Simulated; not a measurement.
# B_i (void) (−1) in a 54-atom cell of ZnS (F-43m), part 2 of 2

How does the lattice of ZnS (F-43m) respond to B_i (void) at charge −1, and which states lie at the filling edge? The model is a cell of 54 host atoms with 1 B put in.

Plane-wave PAW DFT, r2SCAN; relaxation and single points of a defect supercell at fixed charge in a uniform background.

So far. Step 2 (Relaxing the atoms, r2SCAN): Among the atoms that came to bonding distance: S10–B55 1.78 Å (from 2.70).

### 3. Levels and charges at this geometry

Level of this step: plane-wave PAW DFT, r2SCAN; single point of a charged defect supercell on the structure relaxed with r2SCAN; PAW set soft_1.

The relaxed structure is kept and the sampling changed to a 2×2×2 shifted mesh. This run also reports how far each state near the gap is spread.

The sampling is now a 2×2×2 shifted mesh.

File qm1.point/input.yaml:

```yaml
crystal:
  checkpoint: "../qm1.relax.run"
  host: checkpoint
total_charge: -1
basis:
  ecutwfc: 500
  xc_grid: 2
hamiltonian:
  xc: r2scan
  pseudopotentials: { kind: paw, paw: { folder: soft_1 } }
kpoints:
  mp_grid: { grid: [2, 2, 2], shift: [0.5, 0.5, 0.5] }
scf:
  occupations: { method: fermi_dirac, width: 0.01 }
  max_iter: 100
output:
  forces: true
  eigenvalues: true
  charged_corrections:
    epsilon: 6.09
    static_epsilon: 9.21
    defect_position: [0.083333, 0.75, 0.75]
  eigenstates: { localisation: true }
  populations: true
  band_densities: [{ bands: [v1, v1] }, { bands: [c1, c1] }]
  write_density: true
  write_potential: true
  volumetric_format: npy
  elf: true
checkpoint:
  read: "../qm1.relax.run"
  write: "../qm1.point.run"
  compress: false
  write_wavefunctions: false
  write_every: 100000
```

Started as:

```
$ dft run input.yaml --threads 4 --pin off --max-ram 15073MiB --backend cpu --events-out ev --progress --plain --runs-dir out
```

Numbers of over 12 decimals in the logs are rounded to 6 here.

The log of the run:

```text
[...]
crystal.checkpoint: the structure is that of <dir>, a `relax` run, at its step 16: its result, under r2scan at a charge of -1 e; 55 atoms read, 0 with a starting moment; crystal.structure_sha256 for this input is
[...]
Crystal: 55 atoms, lattice volume = 1057.178 Å³
Basis set: ecut = 500 eV, 26813 PW (Γ), exchange–correlation on 180×180×180 points (8 copies of the dense FFT grid, shifted against one another)
Bands: 300, of which v1, the nominal top of the filled ones, is band 245 counted from 1 (244 counted from 0)
Symmetry: 1 space group operations
[...]
k-points: 4 of 8 (time reversal used)
[...]
Stability of the state it starts from, as read at its close in the unpolarized treatment: not read negative (Ritz values of 1 − χ₀K, real part plus size of imaginary part, from 1.0 to 1.8, by its mixing steps under no symmetry)
[...]
SCF iter   8: F=-114447.231063 eV  HF=-114447.231063 eV  |F-HF|=1.27e-8  |Δ(HF+E_count)|=   1.66e-6  Δρ=2.72e-6  dr2=7.05e-8  dr2_τ=6.40e-9  ethr=2.04e-11  ⟨swp⟩=24.2  Hψ=13420  notcnv=0
SCF 1 converged in 8 iterations: F = -114447.231063 eV  dr2 = 7.05e-8
[...]
SCF converged after 8 iterations
Free energy (F): -114447.231063 eV
[...]
Internal energy: -114447.231063 eV  (E = F + TS)
E sigma→0 (E₀):  -114447.231063 eV
Fermi energy:    8.260822 eV
[...]
--- Forces (eV/Å), atoms counted from 1 ---
  atom   1  Zn     0.02558370     0.02732987     0.02753414
  atom   2  S     -0.02815595    -0.03563665    -0.03314171
  [... 2 atoms left out ...]
  atom   5  Zn     0.01683094     0.02536851     0.01929789
  [... 6 atoms left out ...]
  atom  12  S     -0.03210953    -0.03282761     0.01175621
  atom  13  Zn     0.01681763     0.02034309     0.02655372
  [... 2 atoms left out ...]
  atom  16  S     -0.03311916     0.01187415    -0.03237793
  atom  17  Zn    -0.05084985     0.06321170     0.06321929
  [... 17 atoms left out ...]
  atom  35  Zn     0.03051881    -0.00545722    -0.00357018
  [... 12 atoms left out ...]
  atom  48  S      0.00186216     0.02996911    -0.04182962
  [... 3 atoms left out ...]
  atom  52  S      0.00073319    -0.03897069     0.03136528
  [... 1 atom left out ...]
  atom  54  S     -0.02150152    -0.02251883    -0.02283613
  atom  55  B      0.03440233    -0.09370970    -0.09286211
  max |Σ_I F_I| component: 8.24e-4 eV/Å
--- Charged-cell corrections in eV (Makov–Payne, q = -1.000 e, ε = 6.090 of the electrons, 9.210 with the ions) ---
[...]
E_corr1          = +0.335193  (monopole, q²α_M/2εL)
  F Makov-Payne    = n/a  (the rows are of the electrons' constant alone; dft place-levels tells what screens the charge)
[...]
--- Band table (eV) ---
[...]
[... further k-points left out ...]
--- Löwdin populations: 55 sites ---
  site symbol       q [e]
     0     Zn     10.6788
     1      S      7.1458
  [... 2 atoms left out ...]
     4     Zn     10.6772
  [... 6 atoms left out ...]
    11      S      7.1430
    12     Zn     10.6772
  [... 2 atoms left out ...]
    15      S      7.1429
    16     Zn     10.7287
  [... 17 atoms left out ...]
    34     Zn     10.7160
  [... 12 atoms left out ...]
    47      S      7.1357
  [... 3 atoms left out ...]
    51      S      7.1358
  [... 1 atom left out ...]
    53      S      7.1441
    54      B      4.2311
  spilling = 0.010938 (of n_electrons = 490.000000)
--- Band densities, each state counted as filled ---
  window                                       electrons  max residual (eV)  cut levels
  bands: [v1, v1]                               2.000000             3.4e-9           0
  bands: [c1, c1]                               2.000000             1.3e-4           0
```

It took 8.5 min on 4 threads of AMD EPYC 7571, shared host; peak memory 7.2 GiB; 31 min of CPU time.

In the SCF lines HF is the Harris–Foulkes energy and dr2 the Hartree energy of the density residual, in eV; the loop may stop once dr2 is under the threshold and the program's other checks hold. Hψ counts applications of the Hamiltonian.

Under r2SCAN at a 2×2×2 shifted mesh the largest force component on this structure is 0.10 eV/Å, so it isn't at rest in these settings.

States next to the filling edge at the first k-point, on the run's own zero (eigenstates.tsv). The participation number counts the atoms that a state is spread over, of 55; bands count from 0.

```csv
spin,band,energy (eV),occupation,participation,largest share on,share
both,239,5.234,2.00,29.8,S28,0.11
both,240,5.268,2.00,34.2,S22,0.06
both,241,5.497,2.00,30.6,S10,0.10
both,242,5.643,2.00,32.1,S22,0.07
both,243,5.788,2.00,13.3,B55,0.20
both,244,7.619,2.00,7.0,B55,0.24
both,245,8.822,0.00,50.6,Zn27,0.03
both,246,9.090,0.00,4.9,B55,0.43
both,247,9.497,0.00,49.1,Zn27,0.04
both,248,9.622,0.00,44.3,Zn33,0.05
both,249,9.729,0.00,36.3,Zn45,0.09
```

Under r2SCAN at the first k-point of a 2×2×2 shifted mesh, the highest filled state is spread over 7 of 55 atoms, and the lowest empty one, 1.20 eV above it, is spread over 51 of 55 atoms.

Valence electrons by atom (Löwdin), nearest atoms first, with the excess over far atoms of the same element, which can also hold differences between inequivalent host sites (the log counts sites from 0):

```csv
atom,distance from the centre (Å),electrons,excess
Zn35,2.00,10.716,0.039
B55,2.14,4.231,-
Zn17,2.36,10.729,0.052
Zn13,2.39,10.677,0.001
Zn5,2.39,10.677,0.001
S48,2.65,7.136,-0.002
S52,2.66,7.136,-0.002
S54,2.76,7.144,0.006
```

Smooth density of the highest filled band in the ac plane at fractional y = 0.750, through the centre.

Values in units of 1e-2 Å⁻³, 13 rows by 16 columns, each cell a mean:
```
0.0 0.0 0.0 0.0 0.0 0.0 0.0 0.0 0.0 0.0 0.0 0.0 0.0 0.0 0.0 0.0
0.0 0.0 0.0 0.1 0.0 0.0 0.0 0.0 0.0 0.0 0.0 0.0 0.0 0.0 0.0 0.0
0.1 0.2 0.2 0.1 0.1 0.1 0.0 0.0 0.0 0.0 0.0 0.0 0.0 0.0 0.0 0.0
0.1 0.3 1.3 1.5 0.2 0.2 0.1 0.1 0.0 0.0 0.0 0.0 0.0 0.1 0.1 0.0
0.8 0.3 1.4 4.0 2.4 0.4 0.1 0.1 0.1 0.0 0.0 0.0 0.0 0.1 0.1 0.1
1.2 1.4 0.4 2.2 3.4 1.6 0.2 0.0 0.1 0.0 0.0 0.1 0.0 0.1 0.0 0.2
0.4 0.9 0.6 0.2 0.6 0.6 0.2 0.0 0.0 0.0 0.0 0.0 0.0 0.0 0.0 0.0
0.1 0.2 0.2 0.1 0.0 0.1 0.0 0.0 0.0 0.0 0.0 0.0 0.0 0.0 0.0 0.0
0.0 0.0 0.1 0.0 0.0 0.0 0.0 0.0 0.0 0.0 0.0 0.0 0.0 0.0 0.0 0.0
0.0 0.0 0.0 0.0 0.0 0.1 0.0 0.0 0.0 0.0 0.0 0.0 0.0 0.0 0.0 0.0
0.0 0.0 0.0 0.0 0.0 0.0 0.0 0.0 0.0 0.0 0.0 0.0 0.0 0.0 0.0 0.0
0.0 0.0 0.0 0.0 0.0 0.0 0.0 0.0 0.0 0.0 0.0 0.0 0.0 0.0 0.0 0.0
0.0 0.0 0.0 0.1 0.0 0.0 0.0 0.0 0.0 0.0 0.0 0.0 0.0 0.0 0.0 0.0
```
Columns run along a (11.4 Å), rows up along c (11.4 Å).

Smooth density of the lowest empty band in the ac plane at fractional y = 0.750, through the centre.

Ten steps, logarithmic in the rise over the least value, from '_' (0.000 Å⁻³) to '@' (0.061 Å⁻³), each cell a mean:
```
..::........::----::::::::::..............::----::::............
..............::::--::::::::............::::------::............
..........____....::::::::::....______..::--------::....____....
......................::::::....______..::::------::........____
______________............................::::::::::........____
________________..........................::::::::::::......____
________________..::::::::............::::::::::::::..........__
....::--------..--++==::::................::::::::..............
::--++********++--====--::..................::............::----
--==**##%%@@%%%%**==----::....________..............__....::--==
==++**%%@@@@@@@@%%##++==::....__________............______..::--
==++**##%%@@@@@@%%##**==--::..__________..............____..::--
--==++**##%%%%%%%%##**++--::......__..........................::
::--==++++****##****++==--::::................................::
::::----============--::::::::........::::::::......::::::::::::
::::::::--------::::::::..................::::........::::::::::
::::::::::::::::::::::::::..................::............::....
::::............::----::::::......................________....::
::::......__......::----::::........____..........__________....
..........____....::::----::::......______........____________..
..................::::::::::::::....______............______....
..................::::::::::::::................................
::......::::::::::::::::::::::::............::::..............::
::::....::::::--::::::::::::::::..........::::::::::::::::......
```
Columns run along a (11.4 Å), rows up along c (11.4 Å).

Electrostatic potential energy in the ac plane at fractional y = 0.750, through the centre. With pseudopotentials it is smooth inside the atoms' cores, unlike the true potential.

Ten even steps from '0' (-15 eV) to '9' (11 eV), each cell a mean:
```
27899998400279999973004799998510
47899999852378999987302689999864
88899999988788999999876789999998
99999999999999999999998899999999
99999999999999999999999999999999
99999987789999999999999999999999
99999962147999999877889999999889
79999971001799999852268999998766
47999996100589999861016899999852
46899999754689999986336899999975
88999999999899999999888899999998
99999999999999999999999999999999
99999999999999999999999999999999
99999999999999999989999999999899
89999999889999999876789999987667
68999998656899999851158999987302
27899998500379999862016899998500
47899998720048999987546899999863
88899999874358999999888899999988
99999999998888999999999999999999
99999999999999999999999999999999
99999998899999999999999999999999
89999987667899999888889999988767
68999986202689999874258999987412
```
Columns run along a (11.4 Å; values clipped at the 3rd and 97th percentile), rows up along c (11.4 Å).

From the caveats of place-levels on the r2SCAN run of this state at a 2×2×2 shifted mesh, each cut to its opening words:

- charge −1: how wide its charge is, is not read beside other atoms or cores, and a band state would take no correction
- charge −1: its alignment with the host at atomic sites is doubtful: the mean over the far sites moves by +0.0807 eV from their farther parts to their nearer, more than [...]
- charge −1: the far atoms show a dipole or second moment of the defect's charge, for which the correction takes or leaves out 0.246 eV: further moments aren't read, and [...]

### 4. What came out

| Item | Value |
| --- | --- |
| charge | −1 |
| total moment | none, the run has no spin polarisation |
| energy gained in the first finished relaxation of this state as set up | 3.49 eV, from the start as set up |
| largest displacement from the places given at the start | 2.13 Å |
| neighbours of B55 | S 1.78, Zn 1.99, Zn 2.00, Zn 2.99, Zn 2.99, S 3.44, S 3.44 Å |
| correction by place-levels, image charge and alignment (r2SCAN) | 0.37 eV |
| highest filled state at the first k-point | spread over 7 of 55 atoms |
| lowest empty state at the first k-point | 1.20 eV above it, spread over 51 of 55 atoms |

In words: At charge −1 the cell relaxes by 3.49 eV from its start (a figure that depends in part on that start) in its first finished relaxation; after the last one (r2SCAN) atoms stand up to 2.13 Å from the places given at the start; at the first k-point the highest filled state is spread over 7 of 55 atoms and the lowest empty one lies 1.20 eV above it. place-levels (r2SCAN) holds charge −1 at 0 μB, and puts (0/−1) at 2.13 eV above the valence top, with a gap of 2.70 eV. The energy fell by 3.491 eV from the randomly displaced start; against the sites as typed, B55 ends farthest off, by 2.13 Å, once the mean shift is taken out. B55 ends 2.14 Å from where it was put, so the defect's name tells the start alone. Against a neutral run at the same places, place-levels reads the difference in charge as narrow (1.12 Å where it is widest against the cell, wide from 1.62 Å); the carrier so read can be that of either run. Keep in mind: r2SCAN makes the gap too small and tends to spread out bound carriers; force components of up to 0.10 eV/Å remain in a run at the final settings.

[Logs are printed without paths, hosts, clocks, repeated set-up lines and the standing remarks that a program may print on its own settings, such as how far it seeks lower states.]

[Hosts, paths, dates, database ids (printed as entryN), source tags and the programs' standing remarks are cut or masked in the printed files.]

[A defect's name tells the site on which it was built; relaxed atoms can leave that site.]

[For some hosts the program warned that the k-mesh of the response run may be too coarse for force constants and the static dielectric constant; such warnings are not shown here.]
